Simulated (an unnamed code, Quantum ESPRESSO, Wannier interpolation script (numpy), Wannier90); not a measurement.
## Spin Hall response of SnSb

How well does SnSb turn a charge current into a spin current?

Program: the unnamed code. Level of theory: PBE, plane waves, spinors with spin–orbit coupling; Wannier interpolation. Results are calculated unless marked as measured.

**1. Starting point**

Symmetry: R3m, No. 160, trigonal system. The conventional cell has a = 5.091 Å, b = 5.091 Å, c = 10.127 Å, α = 90.00°, β = 90.00°, γ = 120.00°. Nearest to Sn lie 4 Sb at 2.90 to 2.98 Å. Nearest to Sb lie 4 Sn at 2.90 to 2.98 Å. Farther neighbours are not listed.

The cell is taken from the Materials Project. The cell comes from a database of computed structures and need not be a phase that has been made.

**2. The state with spin–orbit coupling**

Without spin–orbit coupling the spin Hall conductivity of a non-magnetic crystal vanishes, so the run uses two-component states. It also sets the energy scale for the windows of the Wannier step. A path through the zone is solved too, as a test for the model.

Input file input.yaml:

```yaml
crystal:
  lattice:
    - [2.545605643, 1.4697061032, 3.375765565]
    - [-2.545605643, 1.4697061032, 3.375765565]
    - [0.0, -2.9394122065, 3.375765565]
  atoms:
    - { symbol: Sn, position: [0.35674, 0.35674, 0.35674] }
    - { symbol: Sb, position: [0.64326, 0.64326, 0.64326] }
kpoints:
  mp_grid: { grid: [5, 5, 5] }
  band_path:
    path:
      - [0.0, 0.0, 0.0]
      - [0.5, 0.5, 0.5]
      - [0.7069688056, 0.2930311944, 0.5]
      - [0.5, -0.2930311944, 0.2930311944]
      - [0.5, 0.0, 0.0]
      - [0.0, 0.0, 0.0]
    npoints: 15
scf:
  occupations: { method: fermi_dirac, width: 0.05 }
  n_extra_bands: 9
  max_iter: 120
hamiltonian:
  xc: pbe
magnetization:
  noncollinear: true
  spin_orbit: true
output:
  write_bands: true
  eigenvalues: true
checkpoint:
  write: ck
```

The run is started by

```
dft run input.yaml --threads 2 --pin off --max-ram 6144MiB --backend cpu --events-out ev --progress --plain --runs-dir out
```

Numbers of over 12 decimals in the logs are rounded to 6 here.

What it wrote:

```text
scf.n_extra_bands = 9 over 29 filled bands (N_el = 29.0): the run solves 38 bands
Engine: dft, aarch64-unknown-linux-gnu
Pseudopotentials: kind: paw_fr
Pseudopotential: Sn, paw_fr, valence charge 14, recommended cutoff 420 eV (normal), Sn.paw#standard-fr
Pseudopotential: Sb, paw_fr, valence charge 15, recommended cutoff 420 eV (normal), Sb.paw#standard-fr
Functional definition: PBE
  parameter kappa = 0.804
  parameter beta = 0.066725
  exchange = pbe_x(kappa = kappa, mu = beta*pi^2/3)
  correlation = pbe_c(beta = beta)
non-collinear run that drives no moment, with spin-orbit: no starting moment large enough to seed its density (crystal.atoms[].spin), no starting occupations that ask for one, no magnetisation constraint and no magnetic field, so the semilocal B_xc is pinned to zero
Crystal: 2 atoms, lattice volume = 75.778 Å³
Basis set: ecut = 420 eV, 1475 PW (Γ)
Bands: 38, of which v1, the nominal top of the filled ones, is band 29 counted from 1 (28 counted from 0)
Symmetry: 6 space group operations + 6 with time reversal
Magnetic group: BNS 160.66 (UNI 1296), of the structure as read, at distance tolerance 4.2e-5 Å
k-points: 19 of 125 (time reversal used)
Projection manifold: j_resolved (fully-relativistic pseudo-atomic orbitals)
Non-local potential: Sn, projectors of the file, l = 0: 2, l = 1: 4, l = 2: 4, l = 3: 4
Non-local potential: Sb, projectors of the file, l = 0: 2, l = 1: 4, l = 2: 4, l = 3: 4
PAW form: soft (Blöchl's): semilocal exchange-correlation on the pseudo side does not see the compensation charge
PAW one-centre angular grid: Sn, 590 points (default); XC on 64 Gauss nodes
PAW one-centre angular grid: Sb, 590 points (default); XC on 96 Gauss nodes
Initial density: superposition of atomic densities (chi_scale 0.1, normalization cell, long waves kept (reshape's long-wave potential 0.00 eV rms))
Initial wavefunctions: pseudopotential atomic-orbital guess
Functional: x = pbe(κ = 0.804, μ = 0.219515), c = pbe(β = 0.066725)
SCF iter   1: F=—  HF=-12513.055252 eV  |F-HF|=—  |Δ(HF+E_count)|=         —  Δρ=1.57e-2  dr2=1.94e-1  dr2_m=0.00e0 (ungated)  ethr=3.10e-3  |M|=0.00e0 ∫|m|=0.00e0 μB  |m|>n=0.0e0 m-floor=0.0e0 τ_xc=0.0e0  β_m=0.30  ⟨swp⟩=9.1  Hψ=4037  notcnv=0  defer=15
preconditioner: auto → Kerker (q_TF=auto, 2.325 Å⁻¹)  [metal: Δε(μ)=0.072 eV  Ē_g=8.286 eV  σ=0.050 eV  W_gap=0.33  n_scr=14 (ndim 8)  ℏωp=12.8 eV  f_vac=0.038  D(μ)=1.41/eV (n_scr^D=6)]
spin=Noncollinear: Kerker preconditioning applied to the charge; magnetization (m_x, m_y, m_z) channels mix plain (no charge-response kernel on spin).
SCF iter   2: F=—  HF=-12513.048476 eV  |F-HF|=—  |Δ(HF+E_count)|=   6.78e-3  Δρ=1.26e-2  dr2=1.34e-1  dr2_m=0.00e0 (ungated)  ethr=6.69e-4  |M|=0.00e0 ∫|m|=0.00e0 μB  |m|>n=0.0e0 m-floor=0.0e0 τ_xc=0.0e0  β_m=0.58  ⟨swp⟩=1.1  Hψ=876  notcnv=0  defer=38
SCF iter   3: F=—  HF=-12513.032493 eV  |F-HF|=—  |Δ(HF+E_count)|=   1.60e-2  Δρ=2.42e-3  dr2=1.05e-2  dr2_m=0.00e0 (ungated)  ethr=4.62e-4  |M|=0.00e0 ∫|m|=0.00e0 μB  |m|>n=0.0e0 m-floor=0.0e0 τ_xc=0.0e0  β_m=0.82  ⟨swp⟩=2.5  Hψ=1053  notcnv=0  defer=41
SCF iter   4: F=—  HF=-12513.032411 eV  |F-HF|=—  |Δ(HF+E_count)|=   8.24e-5  Δρ=1.17e-3  dr2=1.93e-3  dr2_m=0.00e0 (ungated)  ethr=3.61e-5  |M|=0.00e0 ∫|m|=0.00e0 μB  |m|>n=0.0e0 m-floor=0.0e0 τ_xc=0.0e0  β_m=0.83  ⟨swp⟩=2.8  Hψ=1162  notcnv=0  defer=44
SCF iter   5: F=—  HF=-12513.032718 eV  |F-HF|=—  |Δ(HF+E_count)|=   3.07e-4  Δρ=5.46e-4  dr2=5.67e-4  dr2_m=0.00e0 (ungated)  ethr=6.67e-6  |M|=0.00e0 ∫|m|=0.00e0 μB  |m|>n=0.0e0 m-floor=0.0e0 τ_xc=0.0e0  β_m=0.92  ⟨swp⟩=2.1  Hψ=993  notcnv=0  defer=44
SCF iter   6: F=—  HF=-12513.033179 eV  |F-HF|=—  |Δ(HF+E_count)|=   4.61e-4  Δρ=1.33e-4  dr2=2.06e-5  dr2_m=0.00e0 (ungated)  ethr=1.96e-6  |M|=0.00e0 ∫|m|=0.00e0 μB  |m|>n=0.0e0 m-floor=0.0e0 τ_xc=0.0e0  β_m=0.96  ⟨swp⟩=2.0  Hψ=860  notcnv=0  defer=44
SCF iter   7: F=—  HF=-12513.033232 eV  |F-HF|=—  |Δ(HF+E_count)|=   5.36e-5  Δρ=5.28e-5  dr2=3.30e-6  dr2_m=0.00e0 (ungated)  ethr=7.09e-8  |M|=0.00e0 ∫|m|=0.00e0 μB  |m|>n=0.0e0 m-floor=0.0e0 τ_xc=0.0e0  β_m=0.98  ⟨swp⟩=2.0  Hψ=866  notcnv=0  defer=44
SCF iter   8: F=—  HF=-12513.033241 eV  |F-HF|=—  |Δ(HF+E_count)|=   8.45e-6  Δρ=2.11e-5  dr2=5.08e-7  dr2_m=0.00e0 (ungated)  ethr=1.14e-8  |M|=0.00e0 ∫|m|=0.00e0 μB  |m|>n=0.0e0 m-floor=0.0e0 τ_xc=0.0e0  β_m=0.99  ⟨swp⟩=2.0  Hψ=1242  notcnv=0  defer=44
SCF iter   9: F=-12513.033242 eV  HF=-12513.033242 eV  |F-HF|=4.77e-8  |Δ(HF+E_count)|=   9.20e-7  Δρ=6.60e-6  dr2=4.89e-8  dr2_m=0.00e0 (ungated)  ethr=3.45e-10  |M|=0.00e0 ∫|m|=0.00e0 μB  |m|>n=0.0e0 m-floor=0.0e0 τ_xc=0.0e0  ⟨swp⟩=9.7  Hψ=2618  notcnv=0
SCF 1 converged in 9 iterations: F = -12513.033242 eV  dr2 = 4.89e-8
  greatest PAW one-centre occupation: 0.995 electrons in one spin orbital (limit 2), on the Sb atom at site 1 (counted from 0), in its partial waves of l = 2
NSCF: frozen V_eff on 76 k-points
SCF converged after 9 iterations
Magnetization: |M| = 0.0000 μB,  M = (+0.0000, +0.0000, +0.0000) μB
Absolute magnetization: 0.0000 μB (∫|m|)
  site 0: m = (+0.0000, +0.0000, +0.0000) μB, |m| = 0.0000 μB  (R = 1.20 Å)
  site 1: m = (+0.0000, +0.0000, +0.0000) μB, |m| = 0.0000 μB  (R = 1.20 Å)
Free energy (F): -12513.033242 eV
Harris-Foulkes:  -12513.033242 eV  (|F-HF|=4.77e-8)
Internal energy: -12513.021797 eV  (E = F + TS)
E sigma→0 (E₀):  -12513.027519 eV
Entropy (-TS):   -0.011445 eV (-5.723 meV/atom)
Fermi energy:    6.971336 eV
--- Per-component energies (eV) ---
  E_band       = -348.186900
  E_kinetic    = 392.565358
  E_local      = -3067.954873  (includes V_loc(G=0)·N_el)
  E_nonlocal   = 330.532854
  E_hartree    = 1518.698505
  E_xc         = -520.458822
  E_vxc        = -191.048479  (∫ρ·V_xc dr)
  E_paw        = -8716.306498  (= ΣΔE_a)
  E_vpaw       = -849.680760  (= ΣTr[D̂ρ^β])
  E_aug_tail   = -0.000002  (compensation charges beyond the density's cutoff)
  E_ewald      = -2450.098319
  E_smearing   = -0.011445  (= −TS)
  E_closure    = -0.000000  (closes the sum)
  Σ components = -12513.033242   (vs F -12513.033242, Δ=0.00e0)
--- Band table (eV; the first three rows and the last of 19) ---
  k-point 0: bands = [... 25 lower, 5.2158, 5.7380, 5.7380, 6.6456, 6.6456, 8.0545, 8.0545, 8.4062, ... 5 higher]
  k-point 1: bands = [... 25 lower, 5.2096, 5.8127, 5.9213, 6.2872, 6.4250, 8.7160, 8.7636, 8.9728, ... 5 higher]
  k-point 2: bands = [... 25 lower, 4.9374, 5.6914, 5.7445, 6.1216, 6.1872, 9.3129, 9.3145, 9.7445, ... 5 higher]
  k-point 18: bands = [... 25 lower, 3.3785, 4.2008, 4.2219, 5.8004, 5.8524, 8.6643, 8.6757, 9.4398, ... 5 higher]
```

The job ended after 17 s (2 threads of Arm Neoverse V2, shared host; peak memory 0.54 GiB).

Read from the output:

- Fermi energy: 6.971 eV

The run, held to time reversal, converged; its Fermi energy lies at 6.97 eV on this program's zero.

**3. Wannier functions**

Hall sums need up to millions of k-points, far too many to solve directly. Wannier functions carry the Hamiltonian from a coarse mesh to any point. States in the frozen window are kept exactly on the mesh, and the wide outer window gives the s and p orbitals states to project on.

Trial orbitals: Sn 5s, Sn 5p, Sb 5s and Sb 5p (16 spinor functions). The windows are counted from the Fermi energy of the run before: outer to 10.8 eV above it, frozen to 1.8 eV.

input.yaml, the sections that differ from step 2:

```yaml
kpoints:
  mp_grid: { grid: [5, 5, 5] }
checkpoint:
  read: ck
output:
  wannier:
    kmesh: [4, 4, 4]
    projections:
      - { species: Sn, l: s, shell: 5 }
      - { species: Sn, l: p, shell: 5 }
      - { species: Sb, l: s, shell: 5 }
      - { species: Sb, l: p, shell: 5 }
    seedname: w
    disentanglement: { window: [-4.3, 17.79], frozen_window: [-4.3, 8.77] }
# crystal, scf, hamiltonian, magnetization: as in step 2
```

What it wrote:

```text
[...]
Crystal: 2 atoms, lattice volume = 75.778 Å³
Basis set: ecut = 420 eV, 1475 PW (Γ)
Bands: 38, of which v1, the nominal top of the filled ones, is band 29 counted from 1 (28 counted from 0)
Symmetry: 6 space group operations + 6 with time reversal
[...]
k-points: 19 of 125 (time reversal used)
Projection manifold: j_resolved (fully-relativistic pseudo-atomic orbitals)
[...]
Stability of the state it starts from, as read at its close in the noncollinear treatment: not read negative (Ritz values of 1 − χ₀K, real part plus size of imaginary part, from 0.86 to 0.99, by its mixing steps under the symmetry group of the SCF that read it)
[...]
iter 1 solved again at ethr=4.01e-7 eV; its pass at ethr=3.10e-3 eV (dr2=1.16e-4 eV) is discarded
SCF iter   1: F=—  HF=-12513.033242 eV  |F-HF|=—  |Δ(HF+E_count)|=         —  Δρ=6.94e-6  dr2=5.05e-8  dr2_m=0.00e0 (ungated)  ethr=4.01e-7  |M|=0.00e0 ∫|m|=0.00e0 μB  |m|>n=0.0e0 m-floor=0.0e0 τ_xc=0.0e0  β_m=0.30  ⟨swp⟩=3.1  Hψ=5907  notcnv=0
eigensolver tolerance schedule: the retry pair's looser diagonalisation over-reported the residual by 2302.04 of it (diagonalisation noise at 0.42 of the residual, at the tolerance the schedule requests for it); recorded, not acted on — ethr = c·dr2/N_el stays at c = 1.0e-1
[...]
SCF iter   2: F=—  HF=-12513.033242 eV  |F-HF|=—  |Δ(HF+E_count)|=   5.96e-9  Δρ=5.55e-6  dr2=3.64e-8  dr2_m=0.00e0 (ungated)  ethr=1.74e-10  |M|=0.00e0 ∫|m|=0.00e0 μB  |m|>n=0.0e0 m-floor=0.0e0 τ_xc=0.0e0  β_m=0.58  ⟨swp⟩=7.4  Hψ=2645  notcnv=0
SCF iter   3: F=-12513.033242 eV  HF=-12513.033242 eV  |F-HF|=1.82e-8  |Δ(HF+E_count)|=   2.18e-8  Δρ=3.51e-6  dr2=1.81e-8  dr2_m=0.00e0 (ungated)  ethr=1.25e-10  |M|=0.00e0 ∫|m|=0.00e0 μB  |m|>n=0.0e0 m-floor=0.0e0 τ_xc=0.0e0  ⟨swp⟩=1.0  Hψ=1829  notcnv=0
SCF 1 converged in 3 iterations: F = -12513.033242 eV  dr2 = 1.81e-8
[...]
NSCF: frozen V_eff on 15 k-points
WARN: eigensolver did not converge in 8 slots of this pass, the one above among them; of largest residual over every band (k=3): 2 band(s) unlocked (lowest unlocked band 36, counted from 0; max residual 1.37e-3 eV among the unlocked bands, 1.37e-3 eV over every band); of lowest unlocked band (k=1): band 36
the Wannier pass solved 15 of the 64 points of its mesh, and has the states at the others by symmetry: states obtained by the crystal's operations at points that were solved too leave a residual of 1.74e-13 eV (read by the count's bands and the next), within 5.56e-6 eV
[...]
SCF converged after 3 iterations
Magnetization: |M| = 0.0000 μB,  M = (+0.0000, +0.0000, +0.0000) μB
Absolute magnetization: 0.0000 μB (∫|m|)
  site 0: m = (+0.0000, +0.0000, +0.0000) μB, |m| = 0.0000 μB  (R = 1.20 Å)
  site 1: m = (+0.0000, +0.0000, +0.0000) μB, |m| = 0.0000 μB  (R = 1.20 Å)
Free energy (F): -12513.033242 eV
[...]
Internal energy: -12513.021796 eV  (E = F + TS)
E sigma→0 (E₀):  -12513.027519 eV
Entropy (-TS):   -0.011445 eV (-5.723 meV/atom)
Fermi energy:    6.971330 eV
[...]
--- Band table (eV; the first three rows and the last of 19) ---
  k-point 0: bands = [... 25 lower, 5.2157, 5.7380, 5.7380, 6.6456, 6.6456, 8.0545, 8.0545, 8.4062, ... 5 higher]
  k-point 1: bands = [... 25 lower, 5.2096, 5.8127, 5.9213, 6.2872, 6.4250, 8.7160, 8.7636, 8.9728, ... 5 higher]
  k-point 2: bands = [... 25 lower, 4.9374, 5.6914, 5.7445, 6.1216, 6.1872, 9.3129, 9.3145, 9.7445, ... 5 higher]
  k-point 18: bands = [... 25 lower, 3.3785, 4.2008, 4.2219, 5.8004, 5.8524, 8.6643, 8.6757, 9.4398, ... 5 higher]
```

It took 27 s on 2 threads; peak memory 0.63 GiB; 52 s of CPU time.

The run warns that some states missed the solver's threshold; the test on the path below shows whether that reached the model.

The run wrote the overlaps, projections and energies for the next step.

(Part 1 of 2 ends here.)

[Logs and program files are shortened in this print: banners, set-up blocks, solver, clock and traceback lines can be left out without a mark of their own.]

[Logs are printed without paths, hosts, clocks, repeated set-up lines and the standing remarks that a program may print on its own settings, such as how far it seeks lower states.]

[Hosts, paths, dates, database ids (printed as entryN), source tags and the programs' standing remarks are cut or masked in the printed files.]

[Where a cell is said to come from a database of computed structures, the database is the Materials Project.]

[Lattice constants of own cells that a recipe calls measured were typed without a cited source.]

[This study's Quantum ESPRESSO runs used version 7.5.]
